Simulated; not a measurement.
G0W0 rungs for H6PbCNCl3 (Pm).

```cif
data_structure
_symmetry_space_group_name_H-M 'P 1'
_symmetry_Int_Tables_number 1
_cell_length_a 5.7528
_cell_length_b 5.7647
_cell_length_c 5.8552
_cell_angle_alpha 90.000
_cell_angle_beta 90.025
_cell_angle_gamma 90.000
_cell_volume 194.18
loop_
_atom_site_label
_atom_site_type_symbol
_atom_site_fract_x
_atom_site_fract_y
_atom_site_fract_z
_atom_site_occupancy
H1 H 0.87948 0.50000 0.79042 1
H2 H 0.81325 0.34407 0.04739 1
H3 H 0.81325 0.65593 0.04739 1
H4 H 0.22966 0.35432 0.97854 1
H5 H 0.22966 0.64568 0.97854 1
H6 H 0.17096 0.50000 0.21641 1
Pb7 Pb 0.47399 0.00000 0.48387 1
C8 C 0.89427 0.50000 0.97685 1
N9 N 0.14493 0.50000 0.04073 1
Cl10 Cl 0.42789 0.00000 0.97556 1
Cl11 Cl 0.42919 0.50000 0.52004 1
Cl12 Cl 0.97183 0.00000 0.43966 1
```

The cell and positions are those that the Materials Project relaxed with its own functionals (PBE, PBE+U or r2SCAN), kept fixed. Spin-orbit coupling is left out unless a run names it. PAW set soft_2, made with PBE.

Runs so far (start r2SCAN, default PAW files, 2×2×2 mesh). Times are wall times on 1 × NVIDIA H100 80GB HBM3 (shared by 6 runs) with 3 threads of AMD EPYC 7R13 (Zen 3), shared host, good to a factor of about two.

| bands summed | cutoff (eV) | gap on the mesh (eV) | time |
| --- | --- | --- | --- |
| 171 | 48 | 4.037 | 18 s |
| 439 | 96 | 4.165 | 25 s |

Question: What should the next rung give, with 917 bands and screening to 160 eV, and where is the limit?

The error falls about as one over the bands when the cutoff rises with them. A line through the two highest rungs given predicts 4.208 eV; the run gave 4.316 eV, a miss of 0.108 eV, so the law fails here: the steps don't follow it yet. The two highest rungs put the limit near 4.455 eV, the pair below near 4.247 eV; neither can be trusted until a further rung is run.

Gaps are over the mesh's points; an edge off the mesh would be missed. Limits: not at the basis limit; no spin-orbit coupling; coarse k mesh.

[Paths, hosts, dates, memory and timing lines, banners, echoed tables and standing remarks are left out of the program output.]

[Logs are printed without paths, hosts, clocks, repeated set-up lines and the standing remarks that a program may print on its own settings, such as how far it seeks lower states.]

[Runs of the session that timed out or met a known fault of the program may be left out.]

[Cells called generated may have been cut or substituted from an entry of the Crystallography Open Database or the Materials Project.]

[Hosts, paths, dates, database ids (printed as entryN), source tags and the programs' standing remarks are cut or masked in the printed files.]
